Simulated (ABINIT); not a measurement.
# How slowly RPA converges: Ca2FeH6 (Fm-3m), part 2 of 2

How does the RPA correlation energy of Ca2FeH6 (Fm-3m) approach its basis limit?

ABINIT 10.8.3.22 (patched build); LDA and many-body steps on it, plane waves.

So far. Step 2 (Empty states on the mesh, 2×2×2 mesh, 302 bands): On this mesh the gap is 1.215 eV. Step 3 (RPA energy: 2×2×2 mesh, 62 bands, screening to 43.5 eV): Local fields lower ε∞ by 13 %. On a Γ-centred mesh this coarse the value itself is usually too large, while a short band sum pulls it down.

### 5. RPA energy: 2×2×2 mesh, 186 bands, screening to 108.8 eV

Level of this step: RPA screening on LDA, plane waves, norm-conserving pseudopotentials (ABINIT).

Input file run.abi:

```
acell 3*1.0 Angstrom
rprim 
  0.000000000000 3.496077550000 3.496077550000
  3.496077550000 0.000000000000 3.496077550000
  3.496077550000 3.496077550000 0.000000000000
ntypat 3
znucl 20 26 1
natom 9
typat 1 1 2 3 3 3 3 3 3
xred 
  0.250000000000 0.250000000000 0.250000000000
  0.750000000000 0.750000000000 0.750000000000
  0.000000000000 0.000000000000 0.000000000000
  0.771967350000 0.228032650000 0.228032650000
  0.228032650000 0.771967350000 0.771967350000
  0.228032650000 0.771967350000 0.228032650000
  0.771967350000 0.228032650000 0.771967350000
  0.228032650000 0.228032650000 0.771967350000
  0.771967350000 0.771967350000 0.228032650000
pp_dirpath "pseudos"
pseudos "Ca.upf, Fe.upf, H.upf"
ecut 39
ngkpt 2 2 2
nshiftk 1
shiftk 0 0 0
kptopt 1
chksymbreak 0
istwfk *1
occopt 1
irdwfk 1
optdriver 3
nband 186
ecuteps 4
inclvkb 2
awtr 1
symchi 1
gwcalctyp 1
nfreqre 0
nfreqim 8
gwrpacorr 1
indata_prefix "in"
outdata_prefix "out"
tmpdata_prefix "tmp"
```

Started as:

```console
$ abinit run.abi > log
```

Numbers of over 12 decimals in the logs are rounded to 6 here.

The log of the run:

```text
.Version 10.8.3.22 of ABINIT. v10.8.2 released Aug 2026.

 Symmetries : space group Fm -3 m (#225); Bravais cF (face-center cubic)
[... echo of the input left out ...]
== DATASET  1 ==================================================================
-   mpi_nproc: 1, omp_nthreads: -1 (-1 if OMP is not activated)

--- !DatasetInfo
iteration_state: {dtset: 1, }
dimensions: {natom: 9, nkpt: 3, mband: 186, nsppol: 1, nspinor: 1, nspden: 1, mpw: 6754, }
cutoff_energies: {ecut:  39.0, pawecutdg:  -1.0, }
[...]
[... chi0 elements left out ...]
  [... further frequencies ...]

 For q-point:  0.000010 0.000020 0.000030
  dielectric constant =   5.0726
  dielectric constant without local fields =   5.9379

  Average fulfillment of the sum rule on Im[epsilon] for q-point    1 :     65.24  [%]
[... wings left out ...]
  q-point number  2        q = ( 0.500000, 0.000000, 0.000000) [r.l.u.]
--------------------------------------------------------------------------------
[... chi0 elements left out ...]
  [... further frequencies ...]

  Average fulfillment of the sum rule on Im[epsilon] for q-point    2 :     68.43  [%]

 [... 1 further q-points ...]
```

Run time: 74 s. Hardware: 1 MPI rank of Arm Neoverse V2, shared host; peak memory 0.6 GiB.

Numbers from this step:

```yaml
eps_infinity_with_local_fields_on_this_mesh_along_the_program_s_q_direction: 5.073
the_same_without_local_fields: 5.938
plasma_frequency: 26.03 eV
plane_waves_in_the_screening_matrix: 229
rpa_correlation_energy: -40.88 eV
```

### 6. RPA energy: 2×2×2 mesh, 276 bands, screening to 144.2 eV

Edit run.abi of step 5 so:

```diff
@@ -31,4 +31,4 @@
 optdriver 3
-nband 186
-ecuteps 4
+nband 276
+ecuteps 5.3
 inclvkb 2
```

Started as:

```console
$ abinit run.abi > log
```

The log of the run:

```text
.Version 10.8.3.22 of ABINIT. v10.8.2 released Aug 2026.

 Symmetries : space group Fm -3 m (#225); Bravais cF (face-center cubic)
[... echo of the input left out ...]
== DATASET  1 ==================================================================
-   mpi_nproc: 1, omp_nthreads: -1 (-1 if OMP is not activated)

--- !DatasetInfo
iteration_state: {dtset: 1, }
dimensions: {natom: 9, nkpt: 3, mband: 276, nsppol: 1, nspinor: 1, nspden: 1, mpw: 6754, }
cutoff_energies: {ecut:  39.0, pawecutdg:  -1.0, }
[...]
[... chi0 elements left out ...]
  [... further frequencies ...]

 For q-point:  0.000010 0.000020 0.000030
  dielectric constant =   5.0687
  dielectric constant without local fields =   5.9412

  Average fulfillment of the sum rule on Im[epsilon] for q-point    1 :     72.48  [%]
[... wings left out ...]
  q-point number  2        q = ( 0.500000, 0.000000, 0.000000) [r.l.u.]
--------------------------------------------------------------------------------
[... chi0 elements left out ...]
  [... further frequencies ...]

  Average fulfillment of the sum rule on Im[epsilon] for q-point    2 :     74.84  [%]

 [... 1 further q-points ...]
```

Wall time 2.3 min (1 MPI rank); peak memory 0.82 GiB.

This step gave:

```
ε∞ with local fields, on this mesh, along the program's q direction : 5.069
the same without local fields                                       : 5.941
plasma frequency                                                    : 26.03 eV
plane waves in the screening matrix                                 : 331
RPA correlation energy                                              : -47.17 eV
```

### 7. RPA energy: 2×2×2 mesh, 111 bands, screening to 136.1 eV, 2 frequencies

Edit run.abi of step 6 so:

```diff
@@ -31,4 +31,4 @@
 optdriver 3
-nband 276
-ecuteps 5.3
+nband 111
+ecuteps 5
 inclvkb 2
@@ -38,3 +38,3 @@
 nfreqre 0
-nfreqim 8
+nfreqim 2
 gwrpacorr 1
```

Started as:

```console
$ abinit run.abi > log
```

The log of the run:

```text
.Version 10.8.3.22 of ABINIT. v10.8.2 released Aug 2026.

 Symmetries : space group Fm -3 m (#225); Bravais cF (face-center cubic)
[... echo of the input left out ...]
== DATASET  1 ==================================================================
-   mpi_nproc: 1, omp_nthreads: -1 (-1 if OMP is not activated)

--- !DatasetInfo
iteration_state: {dtset: 1, }
dimensions: {natom: 9, nkpt: 3, mband: 111, nsppol: 1, nspinor: 1, nspden: 1, mpw: 6754, }
cutoff_energies: {ecut:  39.0, pawecutdg:  -1.0, }
[...]
[... chi0 elements left out ...]
  [... further frequencies ...]

 For q-point:  0.000010 0.000020 0.000030
  dielectric constant =   5.0562
  dielectric constant without local fields =   5.9296

  Average fulfillment of the sum rule on Im[epsilon] for q-point    1 :     53.03  [%]
[... wings left out ...]
  q-point number  2        q = ( 0.500000, 0.000000, 0.000000) [r.l.u.]
--------------------------------------------------------------------------------
[... chi0 elements left out ...]
  [... further frequencies ...]

  Average fulfillment of the sum rule on Im[epsilon] for q-point    2 :     58.13  [%]

 [... 1 further q-points ...]
```

Run time: 38 s. Hardware: 1 MPI rank; peak memory 0.42 GiB.

Numbers from this step:

```yaml
eps_infinity_with_local_fields_on_this_mesh_along_the_program_s_q_direction: 5.056
the_same_without_local_fields: 5.930
plasma_frequency: 26.03 eV
plane_waves_in_the_screening_matrix: 331
rpa_correlation_energy: -37.11 eV
```

### 8. The rungs together

Times are wall times on 1 MPI rank of Arm Neoverse V2, shared host, good to a factor of about two.

| bands | cutoff (eV) | plane waves | frequencies | E_c (eV/atom) | time |
| --- | --- | --- | --- | --- | --- |
| 62 | 43.5 | 59 | 8 | -2.340 | 15 s |
| 111 | 70.7 | 113 | 8 | -3.443 | 35 s |
| 186 | 108.8 | 229 | 8 | -4.543 | 74 s |
| 276 | 144.2 | 331 | 8 | -5.241 | 2.3 min |
| 111 | 136.1 | 331 | 2 | -4.123 | 38 s |

### 9. Results

| Quantity | Value |
| --- | --- |
| 2×2×2 mesh, 62 bands, screening to 43.5 eV | -2.340 eV/atom |
| 2×2×2 mesh, 111 bands, screening to 70.7 eV | -3.443 eV/atom |
| 2×2×2 mesh, 186 bands, screening to 108.8 eV | -4.543 eV/atom |
| 2×2×2 mesh, 276 bands, screening to 144.2 eV | -5.241 eV/atom |
| limit by the two highest rungs | -6.57 eV/atom |

What this shows: Rows off the diagonal of bands and cutoff are checks and stay out of the ladder. The energy is still falling: −0.698 eV/atom over the last rung. A line in cutoff^(−3/2) puts the limit near -6.57 eV/atom, 25 % beyond the top rung; the pair below gives -5.75, so the estimate is rough. The value holds the valence electrons of these pseudopotentials alone, on one mesh; differences between structures converge far faster than the total.

[Paths, hosts, dates, memory and timing lines, banners, echoed tables and standing remarks are left out of the program output.]

[Logs are printed without paths, hosts, clocks, repeated set-up lines and the standing remarks that a program may print on its own settings, such as how far it seeks lower states.]

[Runs of the session that timed out or met a known fault of the program may be left out.]

[Hosts, paths, dates, database ids (printed as entryN), source tags and the programs' standing remarks are cut or masked in the printed files.]

[G0W0 gaps are taken among the corrected bands and points alone; a level outside them can change the order at an edge.]

[Where the unnamed code stands beside ABINIT at settings called matched, ABINIT's density can come from a denser mesh and the files from another edition; pairs whose starting gaps differed by over 0.03 eV were left out, so agreement reads better than it is.]
